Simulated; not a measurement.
# Where V_Mg puts its levels in the gap of MgF2 (P4_2/mnm)

Charge states of V_Mg in MgF2 (P4_2/mnm), set against the band edges. Model: a cell of 36 host atoms with 1 Mg taken out.

Program: an electronic-structure code. Level of theory: place-levels on PBEsol runs: charge-transition levels and formation energies with image-charge correction and potential alignment at the atomic sites; PAW set soft_1. Results are calculated unless marked as measured.

In doubt: warnings of the run leave room for a lower electronic state (in some of the runs), so energies may not be the lowest and differences between runs may mislead.

**1. Set-up**

The cell holds 35 atoms: 11 Mg and 24 F. Its edges and angles: a = 6.561 Å, b = 6.561 Å, c = 9.191 Å, α = 90.0°, β = 90.0°, γ = 90.0°. It derives from MgF2 (space group P4_2/mnm). Nearest the centre at fractional (0.500, 0.500, 0.667): F28 at 1.99 Å, F33 at 1.99 Å, F35 at 2.00 Å, F24 at 2.00 Å, F20 at 2.00 Å, F31 at 2.00 Å, Mg16 at 3.06 Å, Mg4 at 3.06 Å.

Screening for the image-charge correction: ε∞ = (2.03, 2.03, 2.06), ε0 = (5.73, 5.73, 4.84), computed on the host (DFPT, PBEsol).

The cell's shortest repeat is 6.6 Å.

**2. Charge states**

A transition level is the Fermi level at which two charge states cost the same, so each charge needs its own total energy, at its own relaxed structure.

Random displacements of about 0.05 Å break the site symmetry at the start, so that the relaxation can reach a distorted minimum if there is one. Forces are taken at one point at (¼, ¼, ¼). The cell holds 2 electrons more than the neutral one, with a uniform background that keeps it neutral on the whole.

The sampling was tested on the host first: at the k-points planned (1x1x1 shifted 0.25 0.25 0.25) its energy lies 0.000 eV an atom from the dense-mesh value, under the bound of 0.02 eV set for this test; that bounds the host's error, not the defect's.

One state's input; the others differ in charge, spin, start and seed, and in occupations where the table says so.

Contents of qm2.relax/input.yaml:

```yaml
crystal:
  lattice:
    - [4.63936861, 4.63936861, 0.0]
    - [-4.63936861, 4.63936861, 0.0]
    - [0.0, 0.0, 9.19092355]
  atoms:
    - { symbol: Mg, position: [0.0, 0.5, 0.16666667] }
    - { symbol: Mg, position: [0.5, 0.0, 0.16666667] }
    - { symbol: Mg, position: [0.0, 0.0, 0.0] }
    - { symbol: Mg, position: [0.5, 0.5, 0.0] }
    - { symbol: F, position: [0.19653738, 0.5, 0.0] }
    - { symbol: F, position: [0.69653738, 0.0, 0.0] }
    - { symbol: F, position: [0.0, 0.19653738, 0.16666667] }
    - { symbol: F, position: [0.5, 0.69653738, 0.16666667] }
    - { symbol: F, position: [0.30346262, 0.0, 0.0] }
    - { symbol: F, position: [0.80346262, 0.5, 0.0] }
    - { symbol: F, position: [0.0, 0.80346262, 0.16666667] }
    - { symbol: F, position: [0.5, 0.30346262, 0.16666667] }
    - { symbol: Mg, position: [0.0, 0.5, 0.5] }
    - { symbol: Mg, position: [0.5, 0.0, 0.5] }
    - { symbol: Mg, position: [0.0, 0.0, 0.33333333] }
    - { symbol: Mg, position: [0.5, 0.5, 0.33333333] }
    - { symbol: F, position: [0.19653738, 0.5, 0.33333333] }
    - { symbol: F, position: [0.69653738, 0.0, 0.33333333] }
    - { symbol: F, position: [0.0, 0.19653738, 0.5] }
    - { symbol: F, position: [0.5, 0.69653738, 0.5] }
    - { symbol: F, position: [0.30346262, 0.0, 0.33333333] }
    - { symbol: F, position: [0.80346262, 0.5, 0.33333333] }
    - { symbol: F, position: [0.0, 0.80346262, 0.5] }
    - { symbol: F, position: [0.5, 0.30346262, 0.5] }
    - { symbol: Mg, position: [0.0, 0.5, 0.83333333] }
    - { symbol: Mg, position: [0.5, 0.0, 0.83333333] }
    - { symbol: Mg, position: [0.0, 0.0, 0.66666667] }
    - { symbol: F, position: [0.19653738, 0.5, 0.66666667] }
    - { symbol: F, position: [0.69653738, 0.0, 0.66666667] }
    - { symbol: F, position: [0.0, 0.19653738, 0.83333333] }
    - { symbol: F, position: [0.5, 0.69653738, 0.83333333] }
    - { symbol: F, position: [0.30346262, 0.0, 0.66666667] }
    - { symbol: F, position: [0.80346262, 0.5, 0.66666667] }
    - { symbol: F, position: [0.0, 0.80346262, 0.83333333] }
    - { symbol: F, position: [0.5, 0.30346262, 0.83333333] }
  host:
    repeats: [1, 1, 3]
    atoms:
      - { symbol: Mg, position: [0.0, 0.5, 0.5] }
      - { symbol: Mg, position: [0.5, 0.0, 0.5] }
      # ... 10 more atoms of the perfect host
total_charge: -2
basis:
  ecutwfc: 420
  xc_grid: 2
hamiltonian:
  xc: pbesol
  pseudopotentials: { kind: paw, paw: { folder: soft_1 }, xc_functional: pbe }
kpoints:
  mp_grid: { grid: [1, 1, 1], shift: [0.25, 0.25, 0.25] }
scf:
  occupations: { method: fixed }
  max_iter: 60
output:
  forces: true
  charged_corrections:
    epsilon: [2.03, 2.03, 2.06]
    static_epsilon: [5.73, 5.73, 4.84]
    defect_position: [0.5, 0.5, 0.666667]
relax:
  f_tol: 0.02
  max_steps: 80
  random_displacement: { amplitude: 0.05, seed: 9438 }
checkpoint:
  write: "../qm2.relax.run"
  compress: false
  write_wavefunctions: true
  write_every: 100000
```

Command:

```bash
$ dft run input.yaml --threads 4 --pin off --max-ram 7536MiB --backend cpu --events-out ev --progress --plain --runs-dir out
```

The relaxed structure is kept and the sampling changed to a 2×2×2 shifted mesh.

The run of this state that the levels use, under PBEsol:

Contents of qm2.point/input.yaml:

```yaml
crystal:
  checkpoint: "../qm2.relax.run"
  host: checkpoint
total_charge: -2
basis:
  ecutwfc: 420
  xc_grid: 2
hamiltonian:
  xc: pbesol
  pseudopotentials: { kind: paw, paw: { folder: soft_1 }, xc_functional: pbe }
kpoints:
  mp_grid: { grid: [2, 2, 2], shift: [0.5, 0.5, 0.5] }
scf:
  occupations: { method: fermi_dirac, width: 0.01 }
  max_iter: 60
output:
  forces: true
  eigenvalues: true
  charged_corrections:
    epsilon: [2.03, 2.03, 2.06]
    static_epsilon: [5.73, 5.73, 4.84]
    defect_position: [0.5, 0.5, 0.666667]
  eigenstates: { localisation: true }
  populations: true
checkpoint:
  read: "../qm2.relax.run"
  write: "../qm2.point.run"
  compress: false
  write_wavefunctions: false
  write_every: 100000
```

Relaxations under PBEsol at one point at (¼, ¼, ¼); times on 4 threads of Arm Neoverse V2, shared host:

```
charge  moment (μB)  occupations        outcome  steps  largest displacement against the far atoms (Å)     time
    −2            0        fixed      converged      5                                            0.26     11 s
    −1            1        fixed      converged      5                                            0.19     40 s
     0            0        fixed  not converged      -                                               -    9.4 s
     0            0  fermi-dirac      converged      5                                            0.16     23 s
    +1            1        fixed  not converged      -                                               -     22 s
    +1            1  fermi-dirac      converged      9                                            0.28  1.9 min
     0            2        fixed      converged      7                                            0.19     51 s
```

Single points under PBEsol at a 2×2×2 shifted mesh; times on 4 threads of Arm Neoverse V2, shared host:

```
charge  moment (μB)  occupations    outcome  time
    −2            0  fermi-dirac  converged  10 s
    −1            1  fermi-dirac  converged  36 s
     0            0  fermi-dirac  converged  20 s
    +1            1  fermi-dirac  converged  38 s
     0            2  fermi-dirac  converged  43 s
```

Distances (Å) from the ideal centre to the nearest atoms after relaxation with PBEsol:

```csv
charge,moment (μB),1.,2.,3.,4.,5.,6.
−2,0,F 2.03,F 2.05,F 2.25,F 2.25,F 2.26,F 2.26
−1,1,F 2.12,F 2.14,F 2.18,F 2.18,F 2.18,F 2.19
0,0,F 2.11,F 2.11,F 2.15,F 2.16,F 2.16,F 2.16
0,2,F 2.14,F 2.15,F 2.15,F 2.17,F 2.17,F 2.19
+1,1,F 2.12,F 2.14,F 2.18,F 2.21,F 2.23,F 2.23
```

**3. Placing the levels, PBEsol**

A charged cell interacts with its images and the background, and its potential has another zero than the host's. place-levels removes the first by a point-charge model, screened by the static dielectric constant since the ions have relaxed around the charge, and the second by comparing potentials at atoms far from the defect.

The host is a run of the defect-free crystal in the same cutoffs, grids and k-points, so that basis and sampling errors cancel in part in the differences. Its band edges come from a run of the primitive cell that searches the zone for them. Chemical potentials are energies per atom of Mg (hcp), run with the same functional and cutoff.

Contents of levels.point.yaml:

```yaml
host:
  run: host.point.run
  levels_from: { run: edges.point.run }
states: [qm2.point.run, qm1_M1.point.run, q0.point.run, qp1_M1.point.run, q0_M2.point.run]
geometry_from:
  qm2.point.run: qm2.relax.run
  qm1_M1.point.run: qm1_M1.relax.run
  q0.point.run: q0.relax_smeared.run
  qp1_M1.point.run: qp1_M1.relax_smeared.run
  q0_M2.point.run: q0_M2.relax.run
  host.point.run: host.relax.run
chemical_potentials:
  Mg:
    energy: -1912.054729
    dataset: "<sha256 of the dataset>"
epsilon: [2.03, 2.03, 2.06]
static_epsilon: [5.73, 5.73, 4.84]
vertical:
  - { from: qm2.point.run, to: qm2.point_neutral.run }
  - { from: qm1_M1.point.run, to: qm1_M1.point_neutral.run }
  - { from: qp1_M1.point.run, to: qp1_M1.point_neutral.run }
```

Command:

```bash
$ dft place-levels levels.point.yaml -- --threads 4 --pin off --max-ram 7536MiB
```

Numbers of over 12 decimals in the logs are rounded to 6 here.

What it wrote:

```text
[... repeated set-up lines and file paths are left out, and long positions are rounded to six places ...]
(+1/0) 0.000 eV above the valence edge (-0.413 eV without the band-filling correction), 6.887 eV under the conduction edge
(0/-1) 0.611 eV above the valence edge, 6.276 eV under the conduction edge
(-1/-2) 2.183 eV above the valence edge, 4.705 eV under the conduction edge
formation energy of charge +1: +13.021 eV with the Fermi level at the valence edge
formation energy of charge 0: +13.021 eV with the Fermi level at the valence edge
formation energy of charge -1: +13.632 eV with the Fermi level at the valence edge
formation energy of charge -2: +15.815 eV with the Fermi level at the valence edge
vertical -2 to 0: no energy, since no alignment is typed
  the change from vertical[0].from (qm2.point.run) to vertical[0].to (qm2.point_neutral.run): by its potential at epsilon [2.03, 2.03, 2.06] it stands at 0.498 0.500 0.666, with an rms radius of about 3.8 Å (1.8 1.9 2.8 Å across the planes of the cell's [...]
vertical -1 to 0: no energy, since no alignment is typed
  the change from vertical[1].from (qm1_M1.point.run) to vertical[1].to (qm1_M1.point_neutral.run): by its potential at epsilon [2.03, 2.03, 2.06] it stands at 0.499 0.996 0.666, with an rms radius of about 4.8 Å (1.5 2.8 3.6 Å across the planes of the cell's [...]
vertical +1 to 0: no energy, since no alignment is typed
  the change from vertical[2].from (qp1_M1.point.run) to vertical[2].to (qp1_M1.point_neutral.run): by its potential at epsilon [2.03, 2.03, 2.06] it stands at 0.498 0.506 0.663, with an rms radius of about 4.3 Å (1.8 2.3 3.1 Å across the planes of the cell's [...]
[...]
of states[1] (qm1_M1.point.run): it parts from the run at its places by a charge that spreads by about 2.8 Å along one vector (1.1 Å or more is wide), by its potential at epsilon [2.03, 2.03, 2.06], taken for that of held ions (one typed too small widens [...]
  of states[0] (qm2.point.run): it parts from the run at its places by a charge that spreads by about 2.8 Å along one vector (1.6 Å or more is wide), by its potential at epsilon [2.03, 2.03, 2.06], taken for that of held ions (one typed too small widens it), [...]
  of states[2] (q0.point.run): its alignment with the host at atomic sites is doubtful: the mean over the far sites moves by +0.1105 eV from their farther parts to their nearer, more than 0.05 eV. [...]
  of vertical[0].from (qm2.point.run): its displacements don't fall off away from the defect: farther atoms stand 0.043 Å off the host's places. [...]
  vertical[0].to (qm2.point_neutral.run): levels filled in part (TS 0.025 eV): its energy is of no whole electron's
  of vertical[0].to (qm2.point_neutral.run): its displacements don't fall off away from the defect: farther atoms stand 0.043 Å off the host's places. [...]
  vertical[1].from (qm1_M1.point.run): levels filled in part (TS 0.003 eV): its energy is of no whole electron's
  of vertical[1].from (qm1_M1.point.run): its displacements don't fall off away from the defect: farther atoms stand 0.026 Å off the host's places. [...]
  vertical[1].to (qm1_M1.point_neutral.run): levels filled in part (TS 0.025 eV): its energy is of no whole electron's
  of vertical[1].to (qm1_M1.point_neutral.run): its displacements don't fall off away from the defect: farther atoms stand 0.026 Å off the host's places. [...]
  vertical[2].from (qp1_M1.point.run): levels filled in part (TS 0.010 eV): its energy is of no whole electron's
  of vertical[2].from (qp1_M1.point.run): its moments are held at its close (magnetization.spin_locking), by a field of 0.007 eV a Bohr magneton, and its energy and levels are of the state that this holds: a run that lets them go can end lower; [...]
  vertical[2].to (qp1_M1.point_neutral.run): levels filled in part (TS 0.023 eV): its energy is of no whole electron's
```

Wall time 0.38 s (4 threads of Arm Neoverse V2, shared host).

Levels between the charges placed, in eV above the valence top:

```csv
,gap (eV),(+1/0),(0/−1),(−1/−2)
PBEsol,6.89,0.00,0.61,2.18
```

Corrections by state:

```csv
charge,moment (μB),image terms and alignment (eV),band filling (eV),ε used,"over the lowest of its charge, as the program ranks them, band filling apart (eV)"
+1,1.0,-0.381,-0.413,"principal values (4.84, 5.73, 5.73)",0.000
0,2.0,0.000,-,-,0.000
−1,1.0,1.118,-,"principal values (4.84, 5.73, 5.73)",0.000
−2,0.0,3.298,-,"principal values (4.84, 5.73, 5.73)",0.000
0,0.0,0.000,-,-,0.256
```

The charged structures listed were also run neutral, and place-levels reads from each pair, by the potential or the spins, how wide the charge is by which they differ; that can be the carrier of either run.

```csv
charge,rms radius (Å),spread where it is widest against the cell (Å),wide from (Å),reading
+1,4.3,2.34,1.14,wide
−1,4.8,2.81,1.14,wide
−2,3.8,2.77,1.59,wide
```

The neutral runs of these pairs need not share the spin of the lowest neutral state, and very wide values only mean spread over the cell.

From the program's caveats on the states, each cut to its opening words:

- charge +1 (1 μB): it parts from the run at its places by a charge that spreads by about 2.3 Å along one vector (1.1 Å or more is wide), by its potential at epsilon [2.03, 2.03, [...]
- charge +1 (1 μB): a band-filling correction moves a carrier to the host's band edge, which changes its energy by -0.413 eV
- charge +1 (1 μB): its alignment with the host at atomic sites is doubtful: the mean over the far sites moves by +0.3269 eV from their farther parts to their nearer, more than [...]
- charge +1 (1 μB): its moments are held at its close (magnetization.spin_locking), by a field of 0.007 eV a Bohr magneton, and its energy and levels are of the state that this [...]
- charge −1 (1 μB): it parts from the run at its places by a charge that spreads by about 2.8 Å along one vector (1.1 Å or more is wide), by its potential at epsilon [2.03, 2.03, [...]
- charge −1 (1 μB): its alignment with the host at atomic sites is doubtful: the mean over the far sites moves by -0.1815 eV from their farther parts to their nearer, more than [...]
- charge −1 (1 μB): the far atoms show a dipole or second moment of the defect's charge, for which the correction takes or leaves out 0.075 eV: further moments aren't read, and [...]
- charge −1 (1 μB): its displacements don't fall off away from the defect: farther atoms stand 0.026 Å off the host's places
- charge −2: it parts from the run at its places by a charge that spreads by about 2.8 Å along one vector (1.6 Å or more is wide), by its potential at epsilon [2.03, 2.03, [...]
- charge −2: its alignment with the host at atomic sites is doubtful: the mean over the far sites moves by -0.2233 eV from their farther parts to their nearer, more than [...]
- charge −2: the far atoms show a dipole or second moment of the defect's charge, for which the correction takes or leaves out 0.351 eV: further moments aren't read, and [...]
- charge −2: its displacements don't fall off away from the defect: farther atoms stand 0.043 Å off the host's places
- charge 0: its alignment with the host at atomic sites is doubtful: the mean over the far sites moves by +0.1105 eV from their farther parts to their nearer, more than [...]

The host's formation energy from the elements is -3.531 eV per atom; it sets how far the chemical potentials can move.

Limit set by the element alone; other compounds of these elements are not counted. Chemical potentials from the elements' reference states: F 0.00 eV, Mg -10.59 eV. Formation energies (F-rich), with the Fermi level at the valence top and at the conduction bottom (gap 6.89 eV):

```
charge  at valence top (eV)  at conduction bottom (eV)  correction included (eV)
    +1                 2.43                       9.32                     -0.79
     0                 2.43                       2.43                      0.00
    −1                 3.04                      -3.85                      1.12
    −2                 5.22                      -8.55                      3.30
```

Fermi level (eV), lowest formation energy (eV) and a bar from the least value:
```
     0.00       2.43 ##############################
     0.63       2.41 ##############################
     1.25       1.79 ############################
     1.88       1.16 ###########################
     2.50       0.22 ########################
     3.13      -1.03 #####################
     3.76      -2.30 #################
     4.38      -3.55 ##############
     5.01      -4.80 ##########
     5.64      -6.05 #######
     6.26      -7.30 ###
     6.89      -8.55
```

Limit set by the element alone; other compounds of these elements are not counted. Chemical potentials from the elements' reference states: Mg 0.00 eV, F -5.30 eV. Formation energy by charge state (Mg-rich; gap 6.89 eV):

```
charge  at valence top (eV)  at conduction bottom (eV)  correction included (eV)
    +1                13.02                      19.91                     -0.79
     0                13.02                      13.02                      0.00
    −1                13.63                       6.74                      1.12
    −2                15.81                       2.04                      3.30
```

(Fermi level (eV), lowest formation energy (eV)): (0.00, 13.02), (0.63, 13.01), (1.25, 12.38), (1.88, 11.76), (2.50, 10.81), (3.13, 9.56), (3.76, 8.30), (4.38, 7.05), (5.01, 5.79), (5.64, 4.54), (6.26, 3.29), (6.89, 2.04)

**4. Outcome**

```
gap of the host                                                          : 6.89 eV (PBEsol)
level (plus 1/0)                                                         : 0.00 eV above the valence top (-0.41 eV above the valence top without the band-filling term)
level (0/minus 1)                                                        : 0.61 eV above the valence top
level (minus 1/minus 2)                                                  : 2.18 eV above the valence top
lowest of the charges placed, just above the valence top (0.02 eV)       : 0
lowest of the charges placed, just below the conduction bottom (0.02 eV) : −2
lowest formation energy at mid-gap of the charges run, F-rich            : -1.67 eV
lowest formation energy at mid-gap of the charges run, Mg-rich           : 8.93 eV
```

Of the charges placed (−2, −1, 0 and +1), the lowest changes at 0.61 eV (0/−1) and 2.18 eV (−1/−2) above the valence top, in a gap of 6.89 eV. (0/−1) lies nearer to a band edge than the share of the finite-size correction in it (1.12 eV), and that correction holds for a localised charge alone. Charges below −2 were not placed, so these runs say nothing of levels that involve them. States placed: +1 at 1 μB; 0 at 2 μB and 0 μB; −1 at 1 μB; −2 at 0 μB. Other spin states or structures, where not listed, weren't placed. The program finds carriers beyond a band edge of the host and adds a band-filling term at charge +1 (-0.41 eV); steps to such a charge show no bound level, and a defect level inside a band would be read the same way. Corrections reach 3.3 eV, so the cell is small for these charges and their levels are rough. The program doubts the alignment of potentials for at least one state, a sign that the cell is small. What this leaves open: the images are only 6.6 Å apart; PBEsol makes the gap too small and tends to spread out bound carriers; where a gas molecule sets a chemical potential or the host's formation energy, its binding is uncorrected.

[Logs are printed without paths, hosts, clocks, repeated set-up lines and the standing remarks that a program may print on its own settings, such as how far it seeks lower states.]

[Hosts, paths, dates, database ids (printed as entryN), source tags and the programs' standing remarks are cut or masked in the printed files.]

[Where a table of states has a column of steps, it counts the stored structures, which are thinned; the runs took as many ionic steps or more.]

[A defect's name tells the site on which it was built; relaxed atoms can leave that site.]

[For some hosts the program warned that the k-mesh of the response run may be too coarse for force constants and the static dielectric constant; such warnings are not shown here.]
